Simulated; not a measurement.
# V4GaS8 (F-43m): from the cell to its phonons, part 2 of 2

Aim: the vibrations of V4GaS8 (F-43m), their spectra, and whether the structure is stable.

DFT PBEsol, scalar-relativistic, plane waves, PAW.

So far. Step 3 (Tight relaxation): The largest force component left is 0.29 meV/Å and the pressure is 0.003 GPa, within the tolerances set. The cell now holds 16.52 Å³/atom. The relaxed cell has a = 9.506 Å (conventional setting).

### 4. Modes at Γ

The zone centre is the only wavevector solved here; it holds the modes that light can see, as far as symmetry allows. No field response is asked, since the mesh shows no gap.

input.yaml reads:

```yaml
crystal:
  lattice:
    - [0.0, 4.7531252921, 4.7531252921]
    - [4.7531252921, 0.0, 4.7531252921]
    - [4.7531252921, 4.7531252921, 0.0]
  atoms:
    - { symbol: V, position: [0.603928162, 0.603928162, 0.603928162] }
    - { symbol: V, position: [0.188215514, 0.603928162, 0.603928162] }
    - { symbol: V, position: [0.603928162, 0.603928162, 0.188215514] }
    - { symbol: V, position: [0.603928162, 0.188215514, 0.603928162] }
    - { symbol: Ga, position: [0.0, 0.0, 0.0] }
    - { symbol: S, position: [0.3694904251, 0.3694904251, 0.3694904251] }
    - { symbol: S, position: [0.8915287247, 0.3694904251, 0.3694904251] }
    - { symbol: S, position: [0.3694904251, 0.3694904251, 0.8915287247] }
    - { symbol: S, position: [0.3694904251, 0.8915287247, 0.3694904251] }
    - { symbol: S, position: [0.8624299887, 0.8624299887, 0.8624299887] }
    - { symbol: S, position: [0.4127100338, 0.8624299887, 0.8624299887] }
    - { symbol: S, position: [0.8624299887, 0.8624299887, 0.4127100338] }
    - { symbol: S, position: [0.8624299887, 0.4127100338, 0.8624299887] }
kpoints:
  mp_grid: { grid: [6, 6, 6] }
hamiltonian:
  xc: pbesol
scf:
  occupations: { method: methfessel_paxton, width: 0.15 }
output:
  eigenvalues: true
phonons:
  method: dfpt
```

Started as:

```bash
$ dft run input.yaml --threads 16 --pin off --max-ram 61440MiB --backend cuda --events-out ev --progress --plain --runs-dir out
```

Numbers of over 12 decimals in the logs are rounded to 6 here.

What it wrote:

```text
[...]
concurrent solve slots: 14 of 16 are kept, ahead of what memory takes: no pass of the eigensolver takes more rounds on 14
[...]
GPU FFT provider: cuFFT
GPU libraries: cuBLAS 13.8.1, cuFFT 12.4.0, cuSOLVER 12.3.2
[...]
Crystal: 13 atoms, lattice volume = 214.767 Å³
Basis set: ecut = 420 eV, 4279 PW (Γ), exchange–correlation on 90×90×90 points (8 copies of the dense FFT grid, shifted against one another)
Bands: 70, of which v1, the nominal top of the filled ones, is band 57 counted from 1 (56 counted from 0)
Symmetry: 24 space group operations
k-points: 68 of 216 (irreducible under 2 space group operations, time reversal used)
[...]
GPU buffer pool allocated for 91125 grid points (all kernels)
[...]
SCF iter   1: F=—  HF=-22376.567290 eV  |F-HF|=—  |Δ(HF+E_count)|=         —  Δρ=6.48e-3  dr2=9.26e-2  ethr=1.77e-3  ⟨swp⟩=5.0  Hψ=16914  notcnv=0
[...]
SCF iter  13: F=-22376.540861 eV  HF=-22376.540861 eV  |F-HF|=7.28e-12  |Δ(HF+E_count)|=  1.82e-11  S|Δr|=    0.00e0  Δρ=2.73e-8  dr2=1.46e-12  ethr=1.00e-12  ⟨swp⟩=9.9  Hψ=22179  notcnv=0
SCF 1 converged in 13 iterations: F = -22376.540861 eV  dr2 = 1.46e-12
[...]
NSCF: frozen V_eff on 16 k-points
[...]
DFPT response loops at q = (0, 0, 0) (fractional): preconditioner auto → Kerker (q_TF=auto, 2.451 Å⁻¹) (partly filled bands, converged f_vac=0.005); β = 1.00, the filter's whole step (`scf.mixing.beta` (0.50) is not read by the response loops under this deck's `scf.mixing.preconditioner`; to damp them name `kerker` or `kerker_dos`, under which they read `scf.mixing.beta`, and type it under 1.00, their step now; both keys bind the ground state too); Anderson in place of MSR1; while a model of the screening serves, it and β = 1 on shorter waves in the place of filter and β
SCF converged after 13 iterations
[...]
Free energy (F): -22376.540861 eV
[...]
Internal energy: -22376.548177 eV  (E = F + TS)
E sigma→0 (E₀):  -22376.542690 eV
Entropy (-TS):   0.007316 eV (0.563 meV/atom)
Fermi energy:    9.928925 eV
[...]
--- Band table (eV; the first three rows and the last of 68) ---
  k-point 0: bands = [... 53 lower, 9.0783, 9.0783, 9.0783, 10.0025, 10.0025, 10.0025, 11.4308, 11.4308, ... 9 higher]
  k-point 1: bands = [... 53 lower, 8.9123, 9.1791, 9.1791, 10.0383, 10.0383, 10.0748, 11.3624, 11.3624, ... 9 higher]
  k-point 2: bands = [... 53 lower, 8.7862, 9.3489, 9.3489, 10.0536, 10.0536, 10.1064, 11.3099, 11.3179, ... 9 higher]
  k-point 67: bands = [... 53 lower, 8.9167, 9.4020, 9.4020, 10.0439, 10.0439, 10.0851, 11.2956, 11.3511, ... 9 higher]
--- Phonons (Γ-DFPT): 4 representative perturbations + reference (Σ response iterations 27) ---
  ASR residual: 6.872e-6 → 0.000e0 eV/Å²; symmetrization residual: 7.869e-8 eV/Å²
  ASR residual per site (eV/Å²): 6.08e-6 6.08e-6 6.08e-6 6.08e-6 6.87e-6 4.74e-6 4.74e-6 4.74e-6 4.74e-6 2.95e-6 2.95e-6 2.95e-6 2.95e-6
  Γ frequencies (cm⁻¹): 0.00 0.00 0.00 112.04 112.04 112.04 150.36 150.36 150.36 173.93 173.93 173.93 197.08 197.08 234.65 234.65 234.65 260.49 260.49 296.35 296.35 296.35 326.39 341.44 341.44 341.44 347.84 347.84 347.84 350.89 350.89 363.96 363.96 363.96 392.86 431.58 454.35 454.35 454.35
  non-analytic LO–TO correction: not included (Born effective charges unavailable; polar crystals: no LO–TO splitting at Γ)
```

Elapsed: 5.7 s, on 1 × NVIDIA GB200 with 16 threads of Arm Neoverse V2, shared host; peak memory 2.4 GiB.

The column dr2 measures how far the density is from self-consistency, as an energy; F and HF (Harris–Foulkes) agree once it is small.

Numbers from this step:

- sum-rule residual before enforcement: 6.87e-6 eV/Å²
- point group: -43m
- highest optical mode at the zone centre (no LO-TO term): 454.4 cm⁻¹
- lowest optical zone-centre mode: 112.0 cm⁻¹

Patterns of degenerate modes are one choice out of their space. Modes at Γ, with each element's share of the kinetic energy; the lowest 24 and highest 6 of 39:

```
mode  frequency (cm⁻¹)  symmetry  V %  Ga %  S %
   1               0.0  acoustic   38    13   48
   2               0.0  acoustic   38    13   48
   3               0.0  acoustic   38    13   48
   4             112.0        T2   36    31   32
   5             112.0        T2   36    31   32
   6             112.0        T2   36    31   32
   7             150.4        T1   45     0   55
   8             150.4        T1   45     0   55
   9             150.4        T1   45     0   55
  10             173.9        T2   36    29   35
  11             173.9        T2   36    29   35
  12             173.9        T2   36    29   35
  13             197.1         E   60     0   40
  14             197.1         E   60     0   40
  15             234.7        T1    0     0  100
  16             234.7        T1    0     0  100
  17             234.7        T1    0     0  100
  18             260.5         E    3     0   97
  19             260.5         E    3     0   97
  20             296.4        T2   11     6   83
  21             296.4        T2   11     6   83
  22             296.4        T2   11     6   83
  23             326.4        A1   73     0   27
  24             341.4        T2   42     0   58
  34             364.0        T2    0    20   80
  35             392.9        A1    5     0   95
  36             431.6        A1   22     0   78
  37             454.4        T2   36     0   64
  38             454.4        T2   36     0   64
  39             454.4        T2   36     0   64
```

Displacements in mode 4 (112.0 cm⁻¹), the largest set to 1:
```
V1  -0.08 -0.26  0.22
V2   0.12 -0.36  0.12
V3   0.78  0.60 -0.54
V4  -0.74  0.50 -0.44
Ga5 -0.12 -0.77  1.00
S6   0.11  0.48 -0.54
S7  -0.05  0.56 -0.46
S8  -0.56 -0.19  0.05
S9   0.62 -0.11 -0.02
S10  0.09  0.37 -0.38
S11 -0.08  0.45 -0.29
S12 -0.66 -0.38  0.28
S13  0.67 -0.29  0.20
```

Displacements in mode 27 (347.8 cm⁻¹), the largest set to 1:
```
V1   0.05  0.11 -0.16
V2  -0.05  0.76 -0.81
V3   0.91 -0.76  0.16
V4  -0.91 -0.11  0.81
Ga5  0.00  0.00  0.00
S6   0.06  0.12 -0.17
S7  -0.06  0.83 -0.88
S8   1.00 -0.83  0.17
S9  -1.00 -0.12  0.88
S10  0.01  0.03 -0.05
S11 -0.01  0.22 -0.23
S12  0.26 -0.22  0.05
S13 -0.26 -0.03  0.23
```

Before it was imposed, the acoustic sum rule was missed by 6.9e-6 eV/Å². Small misses are needed for a sound result but don't prove that mesh and cutoff are converged. The lowest optical mode is real, 112 cm⁻¹.

### 5. Another isotope, element Ga, natural mass 69.723 amu

An isotope changes the mass and not the force constants, so no new electronic calculation is needed; the shifts show which modes move this element.

The same force constants with the mass of Ga changed from 69.723 to 70.925 u (phonopy, no LO-TO term). Both lists are sorted by frequency; levels can cross, so a row need not hold one and the same mode. Modes under 3 cm⁻¹ are left out. Isotope shifts, by row:

```
    q  rank  natural mass (cm⁻¹)  changed mass (cm⁻¹)
0 0 0     4                  112                111.7
0 0 0     5                  112                111.7
0 0 0     6                  112                111.7
0 0 0     7                150.4                150.4
0 0 0     8                150.4                150.4
0 0 0     9                150.4                150.4
0 0 0    10                173.9                173.5
0 0 0    11                173.9                173.5
0 0 0    12                173.9                173.5
0 0 0    13                197.1                197.1
0 0 0    14                197.1                197.1
0 0 0    15                234.7                234.7
0 0 0    16                234.7                234.7
0 0 0    17                234.7                234.7
0 0 0    18                260.5                260.5
0 0 0    19                260.5                260.5
0 0 0    20                296.4                296.2
0 0 0    21                296.4                296.2
0 0 0    22                296.4                296.2
0 0 0    23                326.4                326.4
0 0 0    24                341.4                341.4
0 0 0    25                341.4                341.4
0 0 0    26                341.4                341.4
0 0 0    27                347.8                347.8
0 0 0    28                347.8                347.8
0 0 0    29                347.8                347.8
0 0 0    30                350.9                350.9
0 0 0    31                350.9                350.9
0 0 0    32                  364                363.3
0 0 0    33                  364                363.3
0 0 0    34                  364                363.3
0 0 0    35                392.9                392.9
0 0 0    36                431.6                431.6
0 0 0    37                454.3                454.3
0 0 0    38                454.3                454.3
0 0 0    39                454.3                454.3
```

A mode of this element alone would shift by -0.85 %. The highest zone-centre frequency without the field goes from 454.3 to 454.3 cm⁻¹ (+0.0 %). The product of the frequency ratios over all optical modes at Γ is 0.978; the product rule, (m/m′)^(3k/2) (M′/M)^(3/2) with k = 1 such atoms and M the mass of the cell, gives 0.978.

### 6. Isotope substitution, element S, natural mass 32.06 amu

The same for S, from 32.06 to 33.97 u.

A mode of this element alone would shift by -2.85 %. The highest zone-centre frequency without the field goes from 454.3 to 446.2 cm⁻¹ (-1.8 %). The product of the frequency ratios over all optical modes at Γ is 0.522; the product rule, (m/m′)^(3k/2) (M′/M)^(3/2) with k = 8 such atoms and M the mass of the cell, gives 0.521.

### 7. Summary of results

```json
{"space group after relaxation (within 0.01 Å)": "F-43m", "volume per atom": "16.5 Å³", "electronic character": "no gap on this mesh", "highest optical mode at the zone centre (no LO-TO term)": "454 cm⁻¹", "lowest optical zone-centre mode": "112 cm⁻¹", "imaginary modes at Γ (the only wavevector solved)": "none"}
```

**Reading.** The structure is stable against zone-centre distortions, since no mode there is imaginary; other wavevectors were not solved, so zone-boundary instabilities are untested. The optical modes at Γ span 112 to 454 cm⁻¹. No dispersion was computed. Starting moments collapsed in an early step, and the later runs are non-magnetic; if the real compound is magnetic, its cell and modes can differ much. With no gap, or one that is small against the smearing, the frequencies hang on the k mesh and the smearing, most of all near Kohn anomalies. The phonon runs are without spin polarisation, although the cell has an odd electron count. These are harmonic frequencies at zero temperature: anharmonic shifts, linewidths and thermal expansion are left out.

[Logs are printed without paths, hosts, clocks, repeated set-up lines and the standing remarks that a program may print on its own settings, such as how far it seeks lower states.]

[Hosts, paths, dates, database ids (printed as entryN), source tags and the programs' standing remarks are cut or masked in the printed files.]
